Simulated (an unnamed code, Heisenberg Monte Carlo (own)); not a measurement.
# AlFe3: checking a spin model with pencil and paper

Task: from a short table of exchange couplings for AlFe3, derive the molecular field and what follows from it.

Method: PBEsol; plane-wave spin-polarised DFT, collinear, PAW, exchange couplings from one run's states; PAW set soft_1, in the unnamed code.

In doubt: couplings from runs with rigid moments are approximate, which bears on exchange couplings and what follows from them.

## (1) Starting point

Symmetry: Pm-3m, No. 221, cubic system. The conventional cell has a = 3.639 Å, b = 3.639 Å, c = 3.639 Å, α = 90.00°, β = 90.00°, γ = 90.00°. Nearest to Al lie 12 Fe at 2.57 Å. Nearest to Fe lie 4 Al at 2.57 Å and 8 Fe at 2.57 Å. Farther neighbours are not listed.

## (2) The couplings

File input.yaml:

```yaml
crystal:
  lattice:
    - [3.63929111, 0.0, 0.0]
    - [0.0, 3.63929111, 0.0]
    - [0.0, 0.0, 3.63929111]
  atoms:
    - { symbol: Al, position: [0.0, 0.0, 0.0] }
    - { symbol: Fe, position: [0.0, 0.5, 0.5], spin: 2.3 }
    - { symbol: Fe, position: [0.5, 0.0, 0.5], spin: 2.3 }
    - { symbol: Fe, position: [0.5, 0.5, 0.0], spin: 2.3 }
magnetization:
  spin_polarized: true
kpoints:
  mp_grid: { grid: [12, 12, 12] }
  band_path:
    path:
      - [0.0, 0.0, 0.0]
      - [0.0, 0.5, 0.0]
      - [0.5, 0.5, 0.0]
      - [0.0, 0.0, 0.0]
      - [0.5, 0.5, 0.5]
      - [0.0, 0.5, 0.0]
      - [0.5, 0.5, 0.5]
    npoints: 11
hamiltonian:
  xc: pbesol
  pseudopotentials: { kind: paw, paw: { folder: soft_1 }, xc_functional: pbe }
scf:
  occupations: { method: fermi_dirac, width: 0.1 }
  lower_state_search: "off"
output:
  write_bands: true
  eigenstates:
    nscf_kmesh: { grid: [12, 12, 12] }
    top_band: c52
    exchange_couplings: { magnetic: [{ species: Fe }] }
checkpoint:
  read: ground.run
```

Started as:

```console
dft run input.yaml --threads 4 --pin off --max-ram 8192MiB --backend cpu --events-out ev --progress --plain --runs-dir out
```

Numbers of over 12 decimals in the logs are rounded to 6 here.

The program printed:

```text
[...]
k-point 0 ↑: bands = [... 22 lower, 14.4739, 14.4739, 15.1324, 15.5792, 15.5792, 15.5792, 16.2608, 16.2608, ... 5 higher]
  k-point 1 ↑: bands = [... 22 lower, 14.4267, 14.4743, 15.0963, 15.3140, 15.3140, 15.5793, 15.9197, 16.6234, ... 5 higher]
  k-point 2 ↑: bands = [... 22 lower, 14.2836, 14.4730, 14.9371, 14.9371, 14.9909, 15.1874, 15.5796, 17.2840, ... 5 higher]
  k-point 83 ↓: bands = [... 22 lower, 15.5673, 16.2625, 16.2625, 16.2625, 16.5209, 16.5209, 17.5387, 17.5387, ... 5 higher]
[key lines of the parts left out:]
SCF converged after 2 iterations
Magnetization: 6.7771 μB (28.8885 up, 22.1115 down)
Free energy (F): -13871.819883 eV
Fermi energy:    15.629047 eV
```

Elapsed: 14 min, on 4 threads of Arm Neoverse V1, shared host; peak memory 2.2 GiB; 56 min of CPU time.

This run about the ferromagnetic state, at constrained moments, gave the couplings below. The convention is E = −Σ J_ij e_i·e_j over ordered pairs of unit vectors, so every pair counts twice and J > 0 favours parallel moments. The Fe atoms that carry the moments see the same couplings, so one of them stands for all; s is +1 for neighbours whose moment is parallel in this state and −1 for opposed ones.

```tsv
distance (Å)	neighbours z	s	J (meV)
2.57	8	+1	22.8
3.64	2	+1	13.3
3.64	4	+1	4.63
4.46	16	+1	-2.25
5.15	8	+1	-1.31
5.15	4	+1	1.72
5.75	16	+1	0.0679
6.30	8	+1	-1.35
6.81	32	+1	0.0859
```

Shells beyond 6.81 Å are left out: from this cut on the running sum stays, over the next shells, within 2.5 % of the sum out to 7.7 Å, so closeness to the program's value is partly built in; the exercise shows the formula.

## (3) The molecular field

In mean field each spin sees h = 2 J₀ m along its own direction, with J₀ = Σ z s J (the 2 comes from counting each pair twice). For classical unit spins m = coth x − 1/x with x = h/k_BT, which is x/3 for small x, so order sets in at k_BT = 2 J₀/3.

| distance (Å) | z × s × J | term (meV) | running J₀ (meV) | 2 J₀/3k_B (K) |
| --- | --- | --- | --- | --- |
| 2.57 | 8 × (+1) × (22.8) | 182 | 182 | 1411 |
| 3.64 | 2 × (+1) × (13.3) | 26.6 | 209 | 1617 |
| 3.64 | 4 × (+1) × (4.63) | 18.5 | 228 | 1760 |
| 4.46 | 16 × (+1) × (-2.25) | -36 | 192 | 1482 |
| 5.15 | 8 × (+1) × (-1.31) | -10.5 | 181 | 1401 |
| 5.15 | 4 × (+1) × (1.72) | 6.88 | 188 | 1454 |
| 5.75 | 16 × (+1) × (0.0679) | 1.09 | 189 | 1462 |
| 6.30 | 8 × (+1) × (-1.35) | -10.8 | 178 | 1379 |
| 6.81 | 32 × (+1) × (0.0859) | 2.75 | 181 | 1400 |

With k_B = 0.08617 meV/K: T = 2 × 181.0 / (3 × 0.08617) = 1400 K. The program, summing all shells, gives 1458 K.

## (4) Energies of other orders

The energy of a collinear order is −Σ z s J a spin, with the signs s of that order. Summed by program over every pair out to 7.7 Å, against the free energies of self-consistent runs at a smearing of 0.1 eV (meV a magnetic atom, above «ferro +++»; q in fractions of the reciprocal vectors of the smallest cell):

| typed order | from the couplings | self-consistent | largest moment (μB) |
| --- | --- | --- | --- |
| antiferro q=(0,0,1/2) +−+−+− | 82.4 | 98.2 | 2.11 |
| antiferro q=(1/2,1/2,1/2) +−+−+− | 220 | 190 | 1.76 |
| antiferro q=(0,0,1/2) +−−++− | 228 | 204 | 1.93 |
| ferri ++− | 202 | 205 | 1.85 |

## (5) Summary of results

* J₀ from the table: 181 meV
* mean-field temperature by hand: 1400 K
* mean-field temperature of the program: 1458 K

What this shows: The table gives J₀ = 181 meV and a mean-field temperature of 1400 K, 4.0 % from the program's value. Summed by distance, the neighbours at 2.57 Å support the order most, with 182 meV. The negative terms, 3 of 9, work against the order and lower J₀ by 57.3 meV together. The couplings miss the energies of the other orders by up to 16 %; leaving out the last 1 Å of pairs moves the sums by up to 5.70 meV. Fluctuations lower the estimate: 935 K by Tyablikov, 937 K by Monte Carlo (own code), smoothed heat-capacity peak and 1017 K by its susceptibility peak, against 1458 K in mean field.

What this leaves open: In sibling runs with other settings (the kind of rotation and strain; 7 of 7 at rigid moments) the mean-field temperature, where this order stays the lowest by its couplings, runs from 1001 to 1423 K. This exercise is set only for crystals whose listed pairs give the program's mean-field value within 4 %, so that agreement is no test of the method. Temperatures are for classical spins of fixed length. The cell is a computed entry of a database, at its computed volume; whether it is the phase that this substance takes at low temperature was not checked, so the results belong to this structure alone. The program's own search for lower states was off in the run that this rests on.

[Logs and program files are shortened in this print: banners, set-up blocks, solver, clock and traceback lines can be left out without a mark of their own.]

[Logs are printed without paths, hosts, clocks, repeated set-up lines and the standing remarks that a program may print on its own settings, such as how far it seeks lower states.]

[Hosts, paths, dates, database ids (printed as entryN), source tags and the programs' standing remarks are cut or masked in the printed files.]

[Where a cell is said to come from a database of computed structures, the database is the Materials Project.]
